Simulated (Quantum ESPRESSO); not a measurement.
**BP (F-43m): functionals and potentials for phonons**

Aim: how far do the phonons of BP (F-43m) hang on the functional and the potentials?

Method: DFT LDA, scalar-relativistic, plane waves, PseudoDojo norm-conserving pseudopotentials, in Quantum ESPRESSO 7.5.

The experiments to compare with:

“Thermal expansion coefficients of high thermal conducting BAs and BP materials” (2019, arxiv:1906.04101) reports for BP, zinc blende, by single-crystal XRD (Mo K-alpha) (metal-flux-grown single crystal, 100 K): lattice constant a (cubic a at 100 K) 4.5383 ± 0.0008 Å.

“Boron phosphide under pressure: in situ study by Raman scattering and X-ray diffraction” (2015, arxiv:1505.05714) reports for BP, zinc blende, by Raman scattering, 514.5 nm, backscattering (synthetic BP; powder or crystal not specified, 300 K): Raman mode (TO at Gamma (T2), ambient spectrum) 794 cm⁻¹ [very weak band; the pressure fit in the same paper quotes about 797 cm-1].

### Step 1. Set-up

It takes space group F-43m (No. 216, cubic). Conventional cell: a = 4.538 Å, b = 4.538 Å, c = 4.538 Å, α = 90.00°, β = 90.00°, γ = 90.00°. B has 4 P at 1.97 Å nearest. Nearest to P lie 4 B at 1.97 Å. Farther neighbours are not listed.

### Step 2. A probe with smearing

Before anything dear is run, a loose run with smearing shows whether this is a metal and how far the cell is from rest.

probe.in

```
 &control
    calculation='scf',
    prefix='x',
    outdir='./tmp',
    pseudo_dir='./pseudo',
    tprnfor=.true.,
    tstress=.true.,
    verbosity='high',
 /
 &system
    ibrav=0,
    nat=2,
    ntyp=2,
    ecutwfc=76.0,
    occupations='smearing',
    smearing='gaussian',
    degauss=0.01,
 /
 &electrons
    conv_thr=1.0d-07,
    mixing_beta=0.7,
    electron_maxstep=100,
 /
ATOMIC_SPECIES
 B      10.8100  B.upf
 P      30.9738  P.upf
CELL_PARAMETERS angstrom
    -2.269000000    0.000000000    2.269000000
     0.000000000    2.269000000    2.269000000
    -2.269000000    2.269000000    0.000000000
ATOMIC_POSITIONS crystal
 B      0.000000000   0.000000000   0.000000000
 P      0.250000000   0.250000000   0.250000000
K_POINTS automatic
 6 6 6 0 0 0
```

Launch:

```bash
$ OMP_NUM_THREADS=1 mpirun -n 4 pw.x -nk 4 -in probe.in > probe.out
```

What it wrote:

```text
[banners, grids, parts of the stress and lines that vanish by symmetry left out]
Program PWSCF v.7.5
     Message from routine setup:
     using ibrav=0 with symmetry is DISCOURAGED, use correct ibrav instead
[...]
kinetic-energy cutoff     =      76.0000  Ry
     charge density cutoff     =     304.0000  Ry
     scf convergence threshold =      1.0E-07
[...]
Exchange-correlation= SLA  PW   NOGX NOGC
                           (   1   4   0   0   0   0   0)
[...]
24 Sym. Ops. (no inversion) found
[...]
(     0          1          0      )
                  (     0          0          1      )
[...]
(  0.0000000  1.0000000  0.0000000 )
                  ( -0.0000000 -0.0000000  1.0000000 )
[...]
(     1          0         -1      )
                  (     0          0         -1      )
[...]
(  0.0000000  1.0000000  0.0000000 )
[...]
(    -1          0          1      )
                  (    -1          0          0      )
[...]
( -0.0000000 -0.0000000  1.0000000 )
                  (  0.0000000 -1.0000000 -0.0000000 )
[...]
number of k points=    16  Gaussian smearing, width (Ry)=  0.0100
[...]
End of self-consistent calculation
[...]
the Fermi energy is     9.6465 ev
!    total energy              =     -19.88979683 Ry
[...]
convergence has been achieved in   6 iterations
[...]
atom    1 type  1   force =    -0.00000000   -0.00000000    0.00000000
     atom    2 type  2   force =     0.00000000    0.00000000   -0.00000000
[...]
Total force =     0.000000     Total SCF correction =     0.000000
[...]
total   stress  (Ry/bohr**3)                   (kbar)     P=      -54.66
[...]
XML data file, charge density, pseudopotentials, collected wavefunctions

   JOB DONE.
```

It took 1.7 s on 4 MPI ranks of Arm Neoverse V1, shared host; 6.4 s of CPU time.

Read from the output:

- volume per atom: 11.68 Å³
- pressure: -5.466 GPa
- gap on the k-mesh: 1.315 eV

A gap of 1.3 eV opens on this mesh, so the crystal is taken as an insulator; the start stands at -5.5 GPa.

### Step 3. Relaxation

The relaxation runs at a cutoff a fifth above that of the response, since stress converges more slowly with the basis than frequencies do. Forces and stress are brought to rest with tight thresholds.

relax.in

```
 &control
    calculation='vc-relax',
    prefix='x',
    outdir='./tmp',
    pseudo_dir='./pseudo',
    tprnfor=.true.,
    tstress=.true.,
    forc_conv_thr=2.0d-05,
    etot_conv_thr=1.0d-07,
    nstep=40,
 /
 &system
    ibrav=0,
    nat=2,
    ntyp=2,
    ecutwfc=91,
    occupations='fixed',
    nbnd=6,
 /
 &electrons
    conv_thr=1.0d-11,
    mixing_beta=0.7,
    electron_maxstep=100,
 /
 &ions
 /
 &cell
    press_conv_thr=0.2,
 /
ATOMIC_SPECIES
 B      10.8100  B.upf
 P      30.9738  P.upf
CELL_PARAMETERS angstrom
    -2.269000000    0.000000000    2.269000000
     0.000000000    2.269000000    2.269000000
    -2.269000000    2.269000000    0.000000000
ATOMIC_POSITIONS crystal
 B      0.000000000   0.000000000   0.000000000
 P      0.250000000   0.250000000   0.250000000
K_POINTS automatic
 10 10 10 0 0 0
```

Launch:

```bash
$ OMP_NUM_THREADS=1 mpirun -n 4 pw.x -nk 4 -in relax.in > relax.out
```

What it wrote:

```text
[banners, grids, parts of the stress and lines that vanish by symmetry left out]
[banner, memory and clock lines left out]
Program PWSCF v.7.5

[...]
kinetic-energy cutoff     =      91.0000  Ry
     charge density cutoff     =     364.0000  Ry
     scf convergence threshold =      1.0E-11
[...]
energy convergence thresh.=      1.0E-07
     force convergence thresh. =      2.0E-05
     press convergence thresh. =      2.0E-01
     Exchange-correlation= SLA  PW   NOGX NOGC
                           (   1   4   0   0   0   0   0)
[...]
24 Sym. Ops. (no inversion) found
[...]
number of k points=    47
[...]
End of self-consistent calculation
[...]
highest occupied, lowest unoccupied level (ev):     9.0221   10.2231
!    total energy              =     -19.89111650 Ry
[...]
convergence has been achieved in   8 iterations
[...]
atom    1 type  1   force =     0.00000000   -0.00000000    0.00000000
     atom    2 type  2   force =    -0.00000000    0.00000000   -0.00000000
     Total force =     0.000000     Total SCF correction =     0.000000
[...]
total   stress  (Ry/bohr**3)                   (kbar)     P=      -55.52
[...]
number of bfgs steps    =   0
[...]
CELL_PARAMETERS (angstrom)
[...]
ATOMIC_POSITIONS (crystal)
B                0.0000000000        0.0000000000       -0.0000000000
P                0.2500000000        0.2500000000        0.2500000000
[...]
New effective cutoffs (rho, wfc):  369.84   92.72
[...]
End of self-consistent calculation
[...]
highest occupied, lowest unoccupied level (ev):     9.4090   10.5783
!    total energy              =     -19.89210706 Ry
[...]
convergence has been achieved in   7 iterations
[...]
atom    1 type  1   force =     0.00000000    0.00000000   -0.00000000
     atom    2 type  2   force =    -0.00000000   -0.00000000    0.00000000
     Total force =     0.000000     Total SCF correction =     0.000000
[...]
total   stress  (Ry/bohr**3)                   (kbar)     P=       -9.36
[...]
number of bfgs steps    =   1
[...]
CELL_PARAMETERS (angstrom)
[...]
ATOMIC_POSITIONS (crystal)
B               -0.0000000000        0.0000000000        0.0000000000
P                0.2500000000        0.2500000000        0.2500000000
[...]
New effective cutoffs (rho, wfc):  371.24   93.07
[...]
End of self-consistent calculation
[...]
highest occupied, lowest unoccupied level (ev):     9.4870   10.6499
!    total energy              =     -19.89213340 Ry
[...]
convergence has been achieved in   9 iterations
[...]
atom    1 type  1   force =     0.00000000   -0.00000000    0.00000000
     atom    2 type  2   force =     0.00000000    0.00000000   -0.00000000
     Total force =     0.000000     Total SCF correction =     0.000000
[...]
total   stress  (Ry/bohr**3)                   (kbar)     P=        0.45
[...]
number of bfgs steps    =   2
[...]
CELL_PARAMETERS (angstrom)
[...]
ATOMIC_POSITIONS (crystal)
B               -0.0000000000        0.0000000000        0.0000000000
P                0.2500000000        0.2500000000        0.2500000000
[...]
New effective cutoffs (rho, wfc):  371.17   93.06
[...]
End of self-consistent calculation
[...]
highest occupied, lowest unoccupied level (ev):     9.4834   10.6466
!    total energy              =     -19.89213346 Ry
[...]
convergence has been achieved in   6 iterations
[...]
atom    1 type  1   force =     0.00000000    0.00000000   -0.00000000
     atom    2 type  2   force =    -0.00000000   -0.00000000    0.00000000
     Total force =     0.000000     Total SCF correction =     0.000000
[...]
total   stress  (Ry/bohr**3)                   (kbar)     P=       -0.00
[...]
bfgs converged in   4 scf cycles and   3 bfgs steps
[...]
End of BFGS Geometry Optimization
     Final enthalpy           =     -19.8921334575 Ry
     File ./tmp/x.bfgs deleted, as requested
[...]
CELL_PARAMETERS (angstrom)
[...]
ATOMIC_POSITIONS (crystal)
B               -0.0000000000        0.0000000000        0.0000000000
P                0.2500000000        0.2500000000        0.2500000000
[...]
Final scf calculation at the relaxed structure.
[...]
kinetic-energy cutoff     =      91.0000  Ry
     charge density cutoff     =     364.0000  Ry
     scf convergence threshold =      1.0E-13
[...]
press convergence thresh. =      2.0E-01
     Exchange-correlation= SLA  PW   NOGX NOGC
                           (   1   4   0   0   0   0   0)
[...]
24 Sym. Ops. (no inversion) found
[...]
number of k points=    47
[...]
c_bands:  1 eigenvalues not converged
     c_bands:  1 eigenvalues not converged
     c_bands:  1 eigenvalues not converged
     c_bands:  1 eigenvalues not converged
     c_bands:  1 eigenvalues not converged
     c_bands:  1 eigenvalues not converged
     c_bands:  1 eigenvalues not converged
[...]
End of self-consistent calculation
[...]
highest occupied, lowest unoccupied level (ev):     9.4834   10.6466
!    total energy              =     -19.89213128 Ry
[...]
convergence has been achieved in  10 iterations
[...]
atom    1 type  1   force =     0.00000000    0.00000000    0.00000000
     atom    2 type  2   force =     0.00000000    0.00000000   -0.00000000
     Total force =     0.000000     Total SCF correction =     0.000000
[...]
total   stress  (Ry/bohr**3)                   (kbar)     P=       -0.01
[...]
XML data file, charge density, pseudopotentials, collected wavefunctions
```

It took 17 s on 4 MPI ranks; 66 s of CPU time.

The steps of the relaxation:

```csv
step,energy less that of the first step (eV),largest force (eV/Å),pressure (GPa),volume (Å³)
1,0.0000,0.0000,-5.55,23.36
2,-0.0135,0.0000,-0.94,22.71
3,-0.0138,0.0000,0.04,22.58
4,-0.0138,0.0000,0.00,22.59
5,-0.0138,0.0000,0.00,22.59
```

| conventional cell, symmetrised | before | after | change |
| --- | --- | --- | --- |
| a (Å) | 4.538 | 4.487 | -1.1 % |
| b (Å) | 4.538 | 4.487 | -1.1 % |
| c (Å) | 4.538 | 4.487 | -1.1 % |
| volume (Å³/atom) | 11.68 | 11.29 | -3.3 % |

The relaxed structure:

```cif
data_structure
_symmetry_space_group_name_H-M 'P 1'
_symmetry_Int_Tables_number 1
_cell_length_a 3.1729
_cell_length_b 3.1729
_cell_length_c 3.1729
_cell_angle_alpha 60.000
_cell_angle_beta 60.000
_cell_angle_gamma 60.000
_cell_volume 22.59
loop_
_atom_site_label
_atom_site_type_symbol
_atom_site_fract_x
_atom_site_fract_y
_atom_site_fract_z
_atom_site_occupancy
B1 B 0.00000 0.00000 0.00000 1
P2 P 0.25000 0.25000 0.25000 1
```

The last row of the table of steps is pw.x's closing run on a basis chosen anew for the final cell, so its energy can jump.

Read from the output:

| Item | Value |
| --- | --- |
| volume per atom | 11.29 Å³ |
| pressure | -0.001 GPa |
| gap on the k-mesh | 1.163 eV |

The volume changes by -3.3 % from the cell with which this run began.

### Step 4. Ground state

The response is built on this ground state, so it is converged far tighter than an energy would need. With a gap, occupations are fixed, which also allows the response to an electric field.

scf.in

```
 &control
    calculation='scf',
    prefix='x',
    outdir='./tmp',
    pseudo_dir='./pseudo',
    tprnfor=.true.,
    tstress=.true.,
 /
 &system
    ibrav=0,
    nat=2,
    ntyp=2,
    ecutwfc=76.0,
    occupations='fixed',
    nbnd=6,
 /
 &electrons
    conv_thr=1.0d-12,
    mixing_beta=0.7,
    electron_maxstep=100,
 /
ATOMIC_SPECIES
 B      10.8100  B.upf
 P      30.9738  P.upf
CELL_PARAMETERS angstrom
    -2.243546484    0.000000000    2.243546484
     0.000000000    2.243546484    2.243546484
    -2.243546484    2.243546484    0.000000000
ATOMIC_POSITIONS crystal
 B      0.000000000   0.000000000   0.000000000
 P      0.250000000   0.250000000   0.250000000
K_POINTS automatic
 12 12 12 0 0 0
```

Launch:

```bash
$ OMP_NUM_THREADS=1 mpirun -n 4 pw.x -nk 4 -in scf.in > scf.out
```

What it wrote:

```text
[banners, grids, parts of the stress and lines that vanish by symmetry left out]
[banner, memory and clock lines left out]
Program PWSCF v.7.5

[...]
kinetic-energy cutoff     =      76.0000  Ry
     charge density cutoff     =     304.0000  Ry
     scf convergence threshold =      1.0E-12
[...]
Exchange-correlation= SLA  PW   NOGX NOGC
                           (   1   4   0   0   0   0   0)
[...]
24 Sym. Ops. (no inversion) found
[...]
number of k points=    72
[...]
c_bands:  1 eigenvalues not converged
[...]
End of self-consistent calculation
[...]
highest occupied, lowest unoccupied level (ev):     9.4834   10.6406
!    total energy              =     -19.89209623 Ry
[...]
convergence has been achieved in  10 iterations
[...]
atom    1 type  1   force =     0.00000000    0.00000000    0.00000000
     atom    2 type  2   force =     0.00000000    0.00000000    0.00000000
     Total force =     0.000000     Total SCF correction =     0.000000
[...]
total   stress  (Ry/bohr**3)                   (kbar)     P=       -0.46
[...]
XML data file, charge density, pseudopotentials, collected wavefunctions
```

The job ended after 5.4 s (4 MPI ranks).

This step gave:

* pressure: -0.04600 GPa
* gap on the k-mesh: 1.157 eV

The cell stands at -0.046 GPa, close enough for phonons.

(Part 1 of 4 ends here.)

[Host names and launcher messages were left out of these logs when they were recorded.]

[Logs are printed without paths, hosts, clocks, repeated set-up lines and the standing remarks that a program may print on its own settings, such as how far it seeks lower states.]

[Hosts, paths, dates, database ids (printed as entryN), source tags and the programs' standing remarks are cut or masked in the printed files.]
